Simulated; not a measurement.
## ESR parameters of CrBrO

Aim: the g tensor that the resonance of CrBrO should show and the anisotropy of its spins, with the hyperfine coupling at the magnetic ion.

Method: DFT, PBE+U, plane-wave PAW, PAW set soft_2, collinear spin, scalar-relativistic.

## Step 1: The structure

It takes space group Pmmn (No. 59, orthorhombic). Conventional cell: a = 3.232 Å, b = 3.863 Å, c = 8.360 Å, α = 90.00°, β = 90.00°, γ = 90.00°. Br has 2 Cr at 2.44 Å nearest. Cr has 4 O at 1.98 to 2.01 Å and 2 Br at 2.44 Å nearest. Nearest to O lie 4 Cr at 1.98 to 2.01 Å. Farther neighbours and most contacts between anions are not listed.

The structure is an entry of the Crystallography Open Database.

The 2 Cr moments of the cell that is run start parallel. In a paramagnet exchange averages the ions' tensors into one line, which the cell's tensor stands for; it tells nothing where the spins pair up instead.

## Step 2: Spin density and spin-orbit coupling

One collinear run gives the spin density, also at the nuclei; a second pass then couples the two spin channels by spin-orbit coupling for several directions of the moment, which gives orbital moments and direction energies. U = 3.5 eV on Cr is meant to offset the tendency of semilocal functionals to spread the spin.

input.yaml

```yaml
crystal:
  lattice:
    - [3.232, 0.0, 0.0]
    - [0.0, 3.863, 0.0]
    - [0.0, 0.0, 8.36]
  atoms:
    - { symbol: Br, position: [0.5, 0.0, 0.68] }
    - { symbol: Br, position: [0.0, 0.5, 0.32] }
    - { symbol: Cr, position: [0.0, 0.0, 0.898], spin: 3.0 }
    - { symbol: Cr, position: [0.5, 0.5, 0.102], spin: 3.0 }
    - { symbol: O, position: [0.5, 0.0, 0.035] }
    - { symbol: O, position: [0.0, 0.5, 0.965] }
magnetization:
  spin_polarized: true
kpoints:
  mp_grid: { grid: [6, 5, 2] }
scf:
  lower_state_search: "off"
  occupations: { method: fermi_dirac, width: 0.01 }
hamiltonian:
  xc: pbe
  hubbard: [{ species: Cr, l: d, u_eff: 3.5 }]
output:
  efg:
    contact_densities: true
    quadrupole_moments_barn: { Br: 0.2579, Cr: -0.15, O: -0.02558 }
  forces: true
  eigenstates:
    nscf_kmesh: { grid: [6, 5, 2] }
    top_band: c55
    magnetocrystalline_anisotropy:
      directions:
# [... lines on directions and stored grids left out ...]
```

Launch:

```bash
dft run input.yaml --threads 2 --pin off --max-ram 5120MiB --backend cpu --events-out ev --progress --plain --runs-dir out
```

Numbers of over 12 decimals in the logs are rounded to 6 here.

Log:

```text
[...]
Engine: dft, x86_64-unknown-linux-gnu
Pseudopotentials: kind: paw
Pseudopotential: Br, paw, valence charge 7, recommended cutoff 420 eV (normal), Br.paw
Pseudopotential: Cr, paw, valence charge 14, recommended cutoff 420 eV (normal), Cr.paw
Pseudopotential: O, paw, valence charge 6, recommended cutoff 420 eV (normal), O.paw
Functional definition: PBE
  parameter kappa = 0.804
  parameter beta = 0.066725
  exchange = pbe_x(kappa = kappa, mu = beta*pi^2/3)
  correlation = pbe_c(beta = beta)
Crystal: 6 atoms, lattice volume = 104.376 Å³
Basis set: ecut = 420 eV, 2061 PW (Γ), exchange–correlation on 48×54×120 points (8 copies of the dense FFT grid, shifted against one another)
Bands: 36, of which v1, the nominal top of the filled ones, is band 27 counted from 1 (26 counted from 0)
Symmetry: 8 space group operations
Space group: Pmmn (ITA 59), of the structure as read, at distance tolerance 4.7e-5 Å
Magnetic group: BNS 59.405 (UNI 503), of the structure as read, at distance tolerance 4.7e-5 Å
k-points: 24 of 60
Non-local potential: Br, projectors of the file, l = 0: 2, l = 1: 2, l = 2: 2
Non-local potential: Cr, projectors of the file, l = 0: 3, l = 1: 2, l = 2: 3, l = 3: 1
Non-local potential: O, projectors of the file, l = 0: 2, l = 1: 2, l = 2: 1
PAW form: soft (Blöchl's): semilocal exchange-correlation on the pseudo side does not see the compensation charge
PAW one-centre angular grid: Br, 110 points (default); XC on 64 Gauss nodes
PAW one-centre angular grid: Cr, 590 points (default); XC on 64 Gauss nodes
PAW one-centre angular grid: O, 110 points (default); XC on 64 Gauss nodes
Initial density: superposition of atomic densities (chi_scale 0.1, normalization cell, long waves kept (reshape's long-wave potential 0.02 eV rms))
Starting moments: Σ|m| = 6 μB on 2 of 6 sites
Initial wavefunctions: pseudopotential atomic-orbital guess
Functional: x = pbe(κ = 0.804, μ = 0.219515), c = pbe(β = 0.066725)
iter 1 solved again at ethr=2.49e-3 eV; its pass at ethr=3.10e-3 eV (dr2=1.34e0 eV) is discarded
SCF iter   1: F=—  HF=-13453.719265 eV  |F-HF|=—  |Δ(HF+E_count)|=         —  Δρ=4.05e-2 (↑4.05e-2 ↓4.03e-2)  dr2=1.38e0  dr2_m=1.26e0  M=6.000 μB ∫|m|=7.113 μB  β_m=0.30  ethr=2.49e-3  ⟨swp⟩=1.0  Hψ=9269  notcnv=0
Mixer restart at iter 1: flushing history
preconditioner: auto → Resta (q_TF=auto, 2.444 Å⁻¹)  ε∞=5.8  [insulator: Δε(μ)=0.034 eV  Ē_g=10.193 eV  σ=0.010 eV  W_gap=0.64  n_scr=22 (ndim 8)  ℏωp=22.4 eV  f_vac=0.063  D(μ)=0.77/eV (n_scr^D=2)  ε∞_Penn≈5.8]
spin=Collinear: Resta preconditioning applied to the charge; magnetization (m = ρ↑ − ρ↓) channel mixes plain (no charge-response kernel on spin).
spin-set hold released at iteration 1 (the charge has settled, or the pull on large starting moments outlasts its swing): the magnetisation degrees of freedom join the quasi-Newton model from the next iteration; the mixer history was flushed
SCF iter   2: F=—  HF=-13454.609554 eV  |F-HF|=—  |Δ(HF+E_count)|=   8.90e-1  Δρ=2.93e-2 (↑2.89e-2 ↓2.93e-2)  dr2=6.57e-1  dr2_m=6.11e-1  M=6.000 μB ∫|m|=7.028 μB  β_m=0.65  ethr=2.49e-3  ⟨swp⟩=2.0  Hψ=2245  notcnv=0
SCF iter   3: F=—  HF=-13455.932188 eV  |F-HF|=—  |Δ(HF+E_count)|=    1.32e0  Δρ=6.38e-3 (↑6.38e-3 ↓4.64e-3)  dr2=7.40e-2  dr2_m=7.90e-3  M=6.000 μB ∫|m|=6.780 μB  β_m=0.62  ethr=1.22e-3  ⟨swp⟩=2.3  Hψ=3586  notcnv=0  defer=74
SCF iter   4: F=—  HF=-13455.929317 eV  |F-HF|=—  |Δ(HF+E_count)|=   2.87e-3  Δρ=5.63e-3 (↑5.63e-3 ↓1.42e-3)  dr2=3.25e-2  dr2_m=9.71e-3  M=6.000 μB ∫|m|=6.670 μB  β_m=0.64  ethr=1.37e-4  ⟨swp⟩=2.6  Hψ=3607  notcnv=0  defer=94
SCF iter   5: F=—  HF=-13455.931657 eV  |F-HF|=—  |Δ(HF+E_count)|=   2.34e-3  Δρ=2.60e-3 (↑1.37e-3 ↓2.60e-3)  dr2=5.82e-3  dr2_m=2.26e-3  M=6.000 μB ∫|m|=6.637 μB  β_m=0.70  ethr=6.03e-5  ⟨swp⟩=2.0  Hψ=2787  notcnv=0  defer=94
SCF iter   6: F=—  HF=-13455.934053 eV  |F-HF|=—  |Δ(HF+E_count)|=   2.40e-3  Δρ=1.18e-3 (↑1.18e-3 ↓5.41e-4)  dr2=9.46e-4  dr2_m=5.81e-4  M=6.000 μB ∫|m|=6.596 μB  β_m=0.75  ethr=1.08e-5  ⟨swp⟩=2.1  Hψ=2892  notcnv=0  defer=94
SCF iter   7: F=—  HF=-13455.935436 eV  |F-HF|=—  |Δ(HF+E_count)|=   1.38e-3  Δρ=4.13e-4 (↑4.13e-4 ↓1.92e-4)  dr2=1.05e-4  dr2_m=7.76e-5  M=6.000 μB ∫|m|=6.560 μB  β_m=0.87  ethr=1.75e-6  ⟨swp⟩=2.4  Hψ=3057  notcnv=0  defer=94
SCF iter   8: F=—  HF=-13455.935617 eV  |F-HF|=—  |Δ(HF+E_count)|=   1.81e-4  Δρ=1.49e-4 (↑1.49e-4 ↓3.81e-5)  dr2=3.06e-5  dr2_m=3.46e-6  M=6.000 μB ∫|m|=6.545 μB  β_m=0.94  ethr=1.94e-7  ⟨swp⟩=2.3  Hψ=3272  notcnv=0  defer=94
SCF iter   9: F=—  HF=-13455.935616 eV  |F-HF|=—  |Δ(HF+E_count)|=   1.01e-6  Δρ=1.38e-5 (↑1.38e-5 ↓8.96e-6)  dr2=1.17e-7  dr2_m=8.76e-8  M=6.000 μB ∫|m|=6.544 μB  β_m=0.97  ethr=5.66e-8  ⟨swp⟩=2.4  Hψ=2562  notcnv=0  defer=94
iter 10 met the thresholds in force, and the SCF goes on: an eigenvalue changes by 0.29 meV, over its tolerance of 0.07 meV (output.eigenvalues, Limitations)
SCF iter  10: F=-13455.935616 eV  HF=-13455.935616 eV  |F-HF|=1.43e-8  |Δ(HF+E_count)|=   3.76e-7  Δρ=3.66e-6 (↑3.66e-6 ↓3.25e-6)  dr2=2.61e-8  dr2_m=2.74e-9  M=6.000 μB ∫|m|=6.543 μB  β_m=0.98  ethr=1.85e-10  ⟨swp⟩=16.4  Hψ=12948  notcnv=0
iter 11 met the thresholds in force, and the SCF goes on: an eigenvalue changes by 0.15 meV, over its tolerance of 0.06 meV (output.eigenvalues, Limitations)
SCF iter  11: F=-13455.935616 eV  HF=-13455.935616 eV  |F-HF|=6.00e-10  |Δ(HF+E_count)|=   2.92e-8  Δρ=1.30e-6 (↑1.30e-6 ↓8.67e-7)  dr2=3.59e-9  dr2_m=2.65e-10  M=6.000 μB ∫|m|=6.543 μB  β_m=1.00  ethr=4.84e-11  ⟨swp⟩=6.5  Hψ=10322  notcnv=0
Mixer restart at iter 11: flushing history
SCF iter  12: F=-13455.935616 eV  HF=-13455.935616 eV  |F-HF|=2.78e-8  |Δ(HF+E_count)|=   6.78e-9  Δρ=2.98e-6 (↑2.98e-6 ↓1.52e-6)  dr2=2.84e-8  dr2_m=5.91e-10  M=6.000 μB ∫|m|=6.543 μB  ethr=6.64e-12  ⟨swp⟩=6.3  Hψ=10113  notcnv=0
SCF 1 converged in 12 iterations: F = -13455.935616 eV  dr2 = 2.84e-8
  greatest PAW one-centre occupation: 1.000 electrons in one spin orbital (limit 2), on the Cr atom at site 3 (counted from 0), in its partial waves of l = 0
NSCF: frozen V_eff on 24 k-points
Magnetocrystalline anisotropy: 0 of 24 k-points coupled
Magnetocrystalline anisotropy: 24 of 24 k-points coupled
SCF converged after 12 iterations
an eigenvalue changed by more than its tolerance at an iteration that met the thresholds in force, so the SCF went on 2 times, its first undamped step at iteration 11: the last check found none over its tolerance
Magnetization: 6.0000 μB (30.0000 up, 24.0000 down)
Absolute magnetization: 6.5395 μB (∫|ρ↑−ρ↓|, with the PAW one-centre terms)
Spin contamination: 0.0965 ħ² per cell (⟨S²⟩ above its minimum at these occupations)
Per-site moments (μB) at R_I (Å): [(-0.039943, 1.004748), (-0.039943, 1.004748), (2.490803, 0.817043), (2.490803, 0.817043), (-0.052096, 0.817043), (-0.052096, 0.817043)]
Free energy (F): -13455.935616 eV
Harris-Foulkes:  -13455.935616 eV  (|F-HF|=2.78e-8)
Internal energy: -13455.935616 eV  (E = F + TS)
E sigma→0 (E₀):  -13455.935616 eV
Fermi energy:    7.475849 eV
[...]
--- Forces (eV/Å), atoms counted from 1 ---
  atom   1  Br     0.00000000    -0.00000000    -0.75640680
  atom   2  Br     0.00000000     0.00000000     0.75640680
  atom   3  Cr     0.00000000     0.00000000     0.08166386
  atom   4  Cr     0.00000000    -0.00000000    -0.08166386
  atom   5  O      0.00000000     0.00000000     1.39889947
  atom   6  O      0.00000000    -0.00000000    -1.39889947
  max |Σ_I F_I| component: 0.00e0 eV/Å
--- PAW observables at the nuclei: V_zz in 10²¹ V/m², potentials from the cell's mean, atoms counted from 1 ---
  atom   1  Br V_zz =   -23.728071   η = 0.2401   by run symmetry: allowed   C_q = -147.9681 MHz
            electrostatic potential = -4908.788202 V   contact ρ = 293242.769983 e/Å³   contact ρ_s (e/Å³): all electrons +0.175059, valence +0.248722
  atom   2  Br V_zz =   -23.728071   η = 0.2401   by run symmetry: allowed   C_q = -147.9681 MHz
            electrostatic potential = -4908.788202 V   contact ρ = 293242.769983 e/Å³   contact ρ_s (e/Å³): all electrons +0.175059, valence +0.248722
  atom   3  Cr V_zz =    +0.881570   η = 0.2060   by run symmetry: allowed   C_q = -3.1974 MHz
            electrostatic potential = -2855.624899 V   contact ρ = 76322.006599 e/Å³   contact ρ_s (e/Å³): all electrons -1.558681, valence +4.024978
  atom   4  Cr V_zz =    +0.881570   η = 0.2060   by run symmetry: allowed   C_q = -3.1974 MHz
            electrostatic potential = -2855.624899 V   contact ρ = 76322.006599 e/Å³   contact ρ_s (e/Å³): all electrons -1.558681, valence +4.024978
  atom   5  O  V_zz =    -1.848157   η = 0.1119   by run symmetry: allowed   C_q = +1.1431 MHz
            electrostatic potential = -622.172809 V   contact ρ = 2156.518465 e/Å³   contact ρ_s (e/Å³): all electrons -0.252011, valence -0.335380
  atom   6  O  V_zz =    -1.848157   η = 0.1119   by run symmetry: allowed   C_q = +1.1431 MHz
            electrostatic potential = -622.172809 V   contact ρ = 2156.518465 e/Å³   contact ρ_s (e/Å³): all electrons -0.252011, valence -0.335380
--- Band table (eV; the first three rows and the last of 48) ---
[...]
Occupation matrices written to <dir>
```

Run time: 32 s. Hardware: 2 threads of AMD EPYC 9R45, shared host; peak memory 0.7 GiB.

The cell carries 6.00 μB, S = 3/2 on each ion. Cr (atom 3) has 4 O + 2 Br at 1.98 to 2.44 Å round it and 2.49 μB in its sphere.

Energies and orbital moments by direction:

| direction | energy (meV) | orbital moment (μB) | on atom 4 (μB) |
| --- | --- | --- | --- |
| [1 0 0] | 0.0000 | -0.0418 | -0.0185 |
| [0 1 0] | 0.0557 | -0.0333 | -0.0152 |
| [0 0 1] | -0.1204 | -0.0509 | -0.0249 |
| [1 1 0] | 0.0278 | -0.0376 | -0.0169 |
| [1 0 1] | -0.0602 | -0.0463 | -0.0217 |
| [0 1 1] | -0.0324 | -0.0421 | -0.0201 |
| [1 1 1] | -0.0216 | -0.0420 | -0.0196 |

With g(n) = 2.0023 + L(n)/S, L and S summed over the cell's ions (S = 3), fitted to a symmetric tensor and averaged over the point group, the principal values are:

| g | axis x | axis y | axis z |
| --- | --- | --- | --- |
| 1.9854 | 0.00 | 0.00 | 1.00 |
| 1.9884 | 1.00 | 0.00 | 0.00 |
| 1.9912 | 0.00 | 1.00 | 0.00 |

The direction energies per ion, fitted to a tensor and divided by S(S − 1/2), give D = -0.399 cm⁻¹ (-11.9 GHz), E = -0.0749 cm⁻¹ (-2.24 GHz).

Contact couplings, A_iso = (4μ₀/3h) μB g_N μN ρ_s(0)/2S, with the ion's S:

| atom | nucleus | atoms with this value | A_iso (MHz) |
| --- | --- | --- | --- |
| 3 | ⁵³Cr | 2 | 19.5 |
| 1 | ⁸¹Br | 2 | 10.5 |
| 5 | ¹⁷O | 2 | 7.5 |

The ion's own value rests on core polarisation and comes out too small in this program at this level.

## Step 3: Levels and settings side by side

No level is known beforehand to be right for these quantities, so the functional, U and numerical settings are varied. All functionals run on PAW datasets made for PBE.

Times are on 2 threads of AMD EPYC 9R45, shared host.

| run | mesh | time | moment (μB) | g₁ | g₂ | g₃ | D (MHz) | A_iso ⁵³Cr (MHz) | A_iso ⁸¹Br (MHz) |
| --- | --- | --- | --- | --- | --- | --- | --- | --- | --- |
| PBE+U Cr 3.5 eV | 6×5×2 | 32 s | 3.00 | 1.9854 | 1.9884 | 1.9912 | -11949 | 19.5 | 10.5 |
| PBE | 6×5×2 | 30 s | 3.00 | 1.9887 | 1.9913 | 1.9928 | 6688 | 18.3 | 23.5 |
| PBE+U Cr 2 eV | 6×5×2 | 31 s | 3.00 | 1.9868 | 1.9898 | 1.9919 | -5443 | 19.0 | 16.1 |
| r2SCAN | 6×5×2 | 19 s | 3.00 | 1.9913 | 1.9932 | 1.9943 | -2170 | 15.0 | 25.3 |
| PBE+U Cr 3.5 eV, finer mesh | 8×6×3 | 35 s | 3.00 | 1.9854 | 1.9884 | 1.9913 | -11851 | 19.5 | 10.1 |

## Step 4: Outcome

```json
{
  "spin": "S = 3/2 on Cr (as for Cr³⁺ d³), 4 O + 2 Br at 1.98 to 2.44 Å",
  "g": "1.9854, 1.9884, 1.9912",
  "D": "-0.399 cm⁻¹ (-11.9 GHz)",
  "E": "-0.0749 cm⁻¹ (-2.24 GHz)",
  "A_iso on Cr, atom 3": "19.5 MHz (⁵³Cr)",
  "A_iso on Br, atom 1": "10.5 MHz (⁸¹Br), unsettled: 10.1 to 25.3 over the runs",
  "A_iso on O, atom 5": "7.5 MHz (¹⁷O), unsettled: -5.3 to 7.5 over the runs"
}
```

As a paramagnet of local spins, CrBrO has S = 3/2 on each ion and g = 1.9854, 1.9884, 1.9912, with D = -0.399 cm⁻¹ (-11.9 GHz) (PBE+U Cr 3.5 eV); the run puts the contact coupling on Cr at 19 MHz. The shift is negative: in a shell less than half full the orbital moment opposes the spin. The mean g shift is -0.011 at U = 0 eV, -0.013 at U = 2 eV and -0.014 at U = 3.5 eV. The run with finer mesh moves g by 0.0001. Over the levels the principal g values move by up to 0.0060. Over the levels whose D holds up it spans -0.399 cm⁻¹ (-11.9 GHz) to +0.223 cm⁻¹ (+6.69 GHz); its main axis isn't the same at all levels. Forces of up to 1.4 eV/Å remain on the given positions, so the site's shape, and with it g and the couplings, may be off. Orbital moments are counted in the atomic spheres alone. The contact coupling of a d ion comes from core polarisation, which the runs underestimate, at times by more than half, by the functional and perhaps by the program's treatment of the core; the orbital part of the hyperfine coupling isn't included. The parallel pattern is a device, not a claim about the crystal's order. In it the couplings also hold the fields sent by neighbouring ions, which cancel in part in other patterns, so they aren't those of a dilute ion. In a concentrated magnet the direction energies also hold anisotropic exchange, and the dipolar anisotropy, which can be as large as this, is left out, so the crystal's easy axis can differ.

[Logs are printed without paths, hosts, clocks, repeated set-up lines and the standing remarks that a program may print on its own settings, such as how far it seeks lower states.]

[Hosts, paths, dates, database ids (printed as entryN), source tags and the programs' standing remarks are cut or masked in the printed files.]

[A later check with an all-electron program, on Mn²⁺ in one crystal, gave about the same coupling, so for Mn the shortfall against experiment is probably not the program's treatment of the core; other ions were not checked so.]
